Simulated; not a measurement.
# V_C-Ga_C (+1) in a 128-atom cell of C (Fd-3m), part 2 of 2

Wanted: the geometry of V_C-Ga_C at charge +1 in C (Fd-3m), and the states that it brings. We take a cell of 128 host atoms with 1 site emptied and Ga put on another atom's site.

Plane-wave PAW DFT, PBEsol; relaxation and single points of a defect supercell at fixed charge in a uniform background.

So far: The structure; Relaxing the atoms, PBEsol.

### 3. Levels and charges at this geometry

Level of this step: plane-wave PAW DFT, PBEsol; single point of a charged defect supercell on the structure relaxed with PBEsol; PAW set soft_1.

Defect states can disperse in a cell of this size, so the energy is taken again at a 2×2×2 shifted mesh, on the relaxed structure. This run also reports how far each state near the gap is spread.

The sampling is now a 2×2×2 shifted mesh.

Contents of qp1.point/input.yaml:

```yaml
crystal:
  checkpoint: "../qp1.relax.run"
  host: checkpoint
total_charge: 1
basis:
  ecutwfc: 420
  xc_grid: 2
hamiltonian:
  xc: pbesol
  pseudopotentials: { kind: paw, paw: { folder: soft_1 }, xc_functional: pbe }
kpoints:
  mp_grid: { grid: [2, 2, 2], shift: [0.5, 0.5, 0.5] }
scf:
  occupations: { method: fermi_dirac, width: 0.01 }
  max_iter: 80
output:
  forces: true
  eigenvalues: true
  charged_corrections:
    epsilon: 5.87
    static_epsilon: 5.87
    defect_position: [0.40625, 0.53125, 0.53125]
  eigenstates: { localisation: true }
  populations: true
checkpoint:
  read: "../qp1.relax.run"
  write: "../qp1.point.run"
  compress: false
  write_wavefunctions: false
  write_every: 100000
```

Run with:

```sh
$ dft run input.yaml --threads 4 --pin off --max-ram 15073MiB --backend cpu --events-out ev --progress --plain --runs-dir out
```

Numbers of over 12 decimals in the logs are rounded to 6 here.

Output:

```text
[...]
Warning: the atoms were moved onto the symmetric positions of the space group found under crystal.symmetry.tolerance 1.0e-5 (fractional; [...]
Warning: checkpoint.read: the run can stay near the saved state's solution: 102 site(s) moved relative to the saved geometry (max |Δs| = 5.880e-6 fractional); [...]
crystal.checkpoint: the structure is that of <dir>, a `relax` run, at its step 10: its result, under pbesol at a charge of 1 e; 127 atoms read, 0 with a starting moment; crystal.structure_sha256 for this input is
[...]
Crystal: 127 atoms, lattice volume = 718.100 Å³
Basis set: ecut = 420 eV, 14163 PW (Γ), exchange–correlation on 144×144×144 points (8 copies of the dense FFT grid, shifted against one another)
Bands: 385, of which v1, the nominal top of the filled ones, is band 258 counted from 1 (257 counted from 0)
Symmetry: 2 space group operations
[...]
k-points: 3 of 8 (time reversal used)
[...]
iter 1 solved again at ethr=7.52e-6 eV; its pass at ethr=3.10e-3 eV (dr2=3.88e-2 eV) is discarded
[...]
SCF iter   7: F=-34830.386155 eV  HF=-34830.386155 eV  |F-HF|=1.93e-9  |Δ(HF+E_count)|=   6.74e-9  Δρ=6.49e-7  dr2=3.45e-9  ethr=1.94e-11  ⟨swp⟩=11.0  Hψ=5543  notcnv=0
SCF 1 converged in 7 iterations: F = -34830.386155 eV  dr2 = 3.45e-9
[...]
SCF converged after 7 iterations
Free energy (F): -34830.386155 eV
[...]
Internal energy: -34830.386155 eV  (E = F + TS)
E sigma→0 (E₀):  -34830.386155 eV
Fermi energy:    13.835901 eV
[...]
--- Forces (eV/Å), atoms counted from 1 ---
  atom   1  C      0.01186823     0.03312034     0.03312034
  atom   2  C     -0.00427697    -0.02588851    -0.02588851
  [... 50 atoms left out ...]
  atom  53  C      0.00493650     0.06357397     0.06357397
  atom  54  Ga     0.00388574     0.00156676     0.00156676
  atom  55  C     -0.26523683     0.07498792     0.29796519
  [... 5 atoms left out ...]
  atom  61  C     -0.26523683     0.29796519     0.07498792
  [... 16 atoms left out ...]
  atom  78  C      0.26767536    -0.29788301    -0.07455075
  [... 5 atoms left out ...]
  atom  84  C      0.26767536    -0.07455075    -0.29788301
  atom  85  C     -0.00624189    -0.06299739    -0.06299739
  atom  86  C     -0.03336803     0.00305703     0.01087897
  [... 3 atoms left out ...]
  atom  90  C     -0.02694729     0.05578503    -0.04591149
  [... 1 atom left out ...]
  atom  92  C     -0.03336803     0.01087897     0.00305703
  [... 35 atoms left out ...]
  max |Σ_I F_I| component: 1.18e-6 eV/Å
--- Charged-cell corrections in eV (Makov–Payne, q = +1.000 e, ε = 5.870) ---
[...]
E_corr1          = +0.395605  (monopole, q²α_M/2εL)
[...]
--- Band table (eV) ---
[...]
[... further k-points left out ...]
--- Löwdin populations: 127 sites ---
  site symbol       q [e]
     0      C      3.9813
     1      C      3.9815
  [... 50 atoms left out ...]
    52      C      4.0753
    53     Ga     12.5174
    54      C      4.0744
  [... 5 atoms left out ...]
    60      C      4.0744
  [... 16 atoms left out ...]
    77      C      4.0744
  [... 5 atoms left out ...]
    83      C      4.0744
    84      C      4.0753
    85      C      3.9733
  [... 3 atoms left out ...]
    89      C      3.9738
  [... 1 atom left out ...]
    91      C      3.9733
  [... 35 atoms left out ...]
  spilling = 0.003213 (of n_electrons = 516.000000)
```

The job ended after 78 s (4 threads of Arm Neoverse V2, shared host; peak memory 4 GiB; 5.1 min of CPU time).

Reading the cycles: dr2 is the Hartree energy of the density residual (eV), the measure of convergence; HF is the Harris–Foulkes estimate of the energy, which meets the free energy F at convergence.

Under PBEsol at a 2×2×2 shifted mesh the largest force component on this structure is 0.30 eV/Å, so it isn't at rest in these settings.

States next to the filling edge at the first k-point, on the run's own zero (eigenstates.tsv). The participation number counts the atoms that a state is spread over, of 127; bands count from 0.

```csv
spin,band,energy (eV),occupation,participation,largest share on,share
both,252,12.184,2.00,106.7,C2,0.02
both,253,12.472,2.00,92.2,C53,0.03
both,254,12.852,2.00,44.8,C55,0.06
both,255,12.966,2.00,42.0,C53,0.08
both,256,13.142,2.00,67.1,C55,0.04
both,257,13.185,2.00,118.5,C1,0.01
both,258,14.479,0.00,13.1,C53,0.18
both,259,14.832,0.00,14.3,C55,0.13
both,260,18.116,0.00,113.8,C56,0.01
both,261,18.163,0.00,121.6,C35,0.01
both,262,18.163,0.00,120.0,C43,0.01
```

Under PBEsol at the first k-point of a 2×2×2 shifted mesh, the highest filled state is spread over 118 of 127 atoms, and the lowest empty one, 1.29 eV above it, is spread over 13 of 127 atoms.

Löwdin populations of the atoms near the centre, and their excess over far atoms of the same element, which can also hold differences between inequivalent host sites (the log counts sites from 0):

```csv
atom,distance from the centre (Å),electrons,excess
Ga54,0.01,12.517,-
C85,2.03,4.075,0.095
C84,2.04,4.074,0.094
C61,2.04,4.074,0.094
C53,2.04,4.075,0.095
C78,2.04,4.074,0.094
C55,2.04,4.074,0.094
C92,2.65,3.973,-0.007
```

From the caveats of place-levels on the PBEsol run of this state at a 2×2×2 shifted mesh, each cut to its opening words:

- charge +1: it parts from the run at its places by a charge that spreads by about 1.6 Å along one vector (1.4 Å or more is wide), by its potential at epsilon 5.87, taken [...]

### 4. Outcome

```json
{"charge": "+1", "total moment": "none, the run has no spin polarisation", "energy gained in the first finished relaxation of this state as set up": "16.28 eV, from the randomly displaced start", "largest displacement from the ideal sites": "0.76 Å", "atoms nearest to the centre": "Ga 0.01, C 2.03, C 2.04, C 2.04, C 2.04, C 2.04, C 2.04 Å", "highest filled state at the first k-point": "spread over 118 of 127 atoms", "lowest empty state at the first k-point": "1.29 eV above it, spread over 13 of 127 atoms"}
```

In words: At charge +1 the cell relaxes by 16.28 eV from its start (a figure that depends in part on that start) in its first finished relaxation; after the last one (PBEsol) atoms stand up to 0.76 Å from the ideal sites; at the first k-point the highest filled state is spread over 118 of 127 atoms and the lowest empty one lies 1.29 eV above it. place-levels (PBEsol) holds charge +1 at 0 μB (lowest) and 2 μB (1.11 eV over the lowest), and puts (+1/0) at 0.56 eV above the valence top, with a gap of 4.02 eV. The energy fell by 16.277 eV from the randomly displaced start; against the sites as typed, Ga54 ends farthest off, by 0.76 Å, once the mean shift is taken out. Against a neutral run at the same places, place-levels reads the difference in charge as wide (1.63 Å where it is widest against the cell, wide from 1.42 Å); the carrier so read can be that of either run. Limits: PBEsol makes the gap too small and tends to spread out bound carriers; force components of up to 0.30 eV/Å remain in a run at the final settings.

[Logs are printed without paths, hosts, clocks, repeated set-up lines and the standing remarks that a program may print on its own settings, such as how far it seeks lower states.]

[Hosts, paths, dates, database ids (printed as entryN), source tags and the programs' standing remarks are cut or masked in the printed files.]

[A defect's name tells the site on which it was built; relaxed atoms can leave that site.]

[For some hosts the program warned that the k-mesh of the response run may be too coarse for force constants and the static dielectric constant; such warnings are not shown here.]
